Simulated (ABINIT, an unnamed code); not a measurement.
# SnAs: heat capacity C_V against temperature, fitted and tested on a withheld row

The database entry behind the starting cell differs from later determinations by our own check (an axis about 0.7 % short against later determinations), so it need not match the best structure at ambient conditions.

System: SnAs, 1 Sn and 1 As in the cell, space group Fm-3m. Cell as run: a = 4.110, b = 4.110, c = 4.110 Å, angles 60.0, 60.0, 60.0°, 2 atoms.

Method: DFT PBE, scalar-relativistic, plane waves, PseudoDojo norm-conserving pseudopotentials (ABINIT 10.8.3). Settings shared by all rows: cutoff 38 Ha, 8×8×8 k-mesh, nonlocal form Legendre, Gaussian occupations, smearing width 0.01 Ha, 4×4×4 q-mesh, DOS mesh 13×13×13. The base run prints -0.77 GPa, mostly the error of a finite basis; the relaxation, with a smoothed and higher cutoff, had brought the cell to rest. λ is 0.52 by tetrahedra on the dense mesh and 0.56 by the unnamed code's sums without a broadening; neither is converged in the meshes. ABINIT PseudoDojo and the unnamed code, library NC differ by 0.6 cm⁻¹ in the root mean square and by 1.1 cm⁻¹ at most, 0.8 % of the highest mode compared (acoustic modes at Γ left out; ABINIT's values are those before the sum rule); the two use different potentials, and the cell was not relaxed for the second set. The cutoff lies under the value recommended for these files.

Harmonic thermodynamic functions per atom, summed over the density of states scaled to three modes an atom; melting is ignored.

Computed values, one withheld:

| temperature (K) | heat capacity C_V (J/mol-atom/K) |
| --- | --- |
| 0 | 0.00 |
| 50 | 13.73 |
| 100 | 21.10 |
| 200 | 23.89 |
| 300 | 24.47 |
| 400 | ? |
| 500 | 24.77 |
| 600 | 24.82 |
| 700 | 24.86 |
| 800 | 24.88 |
| 900 | 24.89 |
| 1000 | 24.90 |

**Question.** Fit the rows given and predict the heat capacity C_V at temperature = 400 K.

**Law.** At high temperature the harmonic heat capacity approaches 3R as C_V = 3R (1 − Θ²/20T² + b/T⁴), a parabola in 1/T², with Θ the second-moment Debye temperature. Only rows above 0.85 × 3R are used. In symbols, C_V = c0 + c1 w + c2 w², w = 10⁴/T², with heat capacity C_V in J/mol-atom/K.

**Fit.** Least squares on 8 rows gives c0 = 24.9443, c1 = -4.328 and c2 = 0.44647.

| temperature (K) | w | computed | fit | computed − fit |
| --- | --- | --- | --- | --- |
| 200 | 0.25 | 23.89 | 23.890 | 0.000 |
| 300 | 0.11111 | 24.47 | 24.469 | 0.001 |
| 500 | 0.04 | 24.77 | 24.772 | -0.002 |
| 600 | 0.027778 | 24.82 | 24.824 | -0.004 |
| 700 | 0.020408 | 24.86 | 24.856 | 0.004 |
| 800 | 0.015625 | 24.88 | 24.877 | 0.003 |
| 900 | 0.012346 | 24.89 | 24.891 | -0.001 |
| 1000 | 0.01 | 24.90 | 24.901 | -0.001 |

The intercept, 24.94, stands against 3R = 24.94 J/(mol K). From the linear term, Θ = √(−20 × 10⁴ c1 / c0) = 186 K.

**Prediction.** At temperature = 400 K, w = 0.0625, so the law predicts 24.676 J/mol-atom/K. The computed value is 24.67 J/mol-atom/K, within one unit of its last digit of the prediction. The row lies between fitted rows, so this is an interpolation. The miss is of the size of the rounding of the printed values.

Wall times in the study that this comes from, which may hold more runs than are used here (ABINIT, PBE, SnAs, 2 atoms, k-mesh 8×8×8, cutoff 38 Ha), on shared hosts:

| run | q-mesh | hardware | wall time |
| --- | --- | --- | --- |
| single point | – | 16 MPI ranks of Arm Neoverse V2 | 11 s |
| phonons by linear response | 4×4×4 | 16 MPI ranks of Arm Neoverse V2 | 42 min |
| phonon density of states | 4×4×4 | 1 thread of Arm Neoverse V2 | 0.59 s |

Each time is that of one step. Some steps read the files of earlier runs, which need not all be listed here.

[Hosts, paths, dates, database ids (printed as entryN), source tags and the programs' standing remarks are cut or masked in the printed files.]
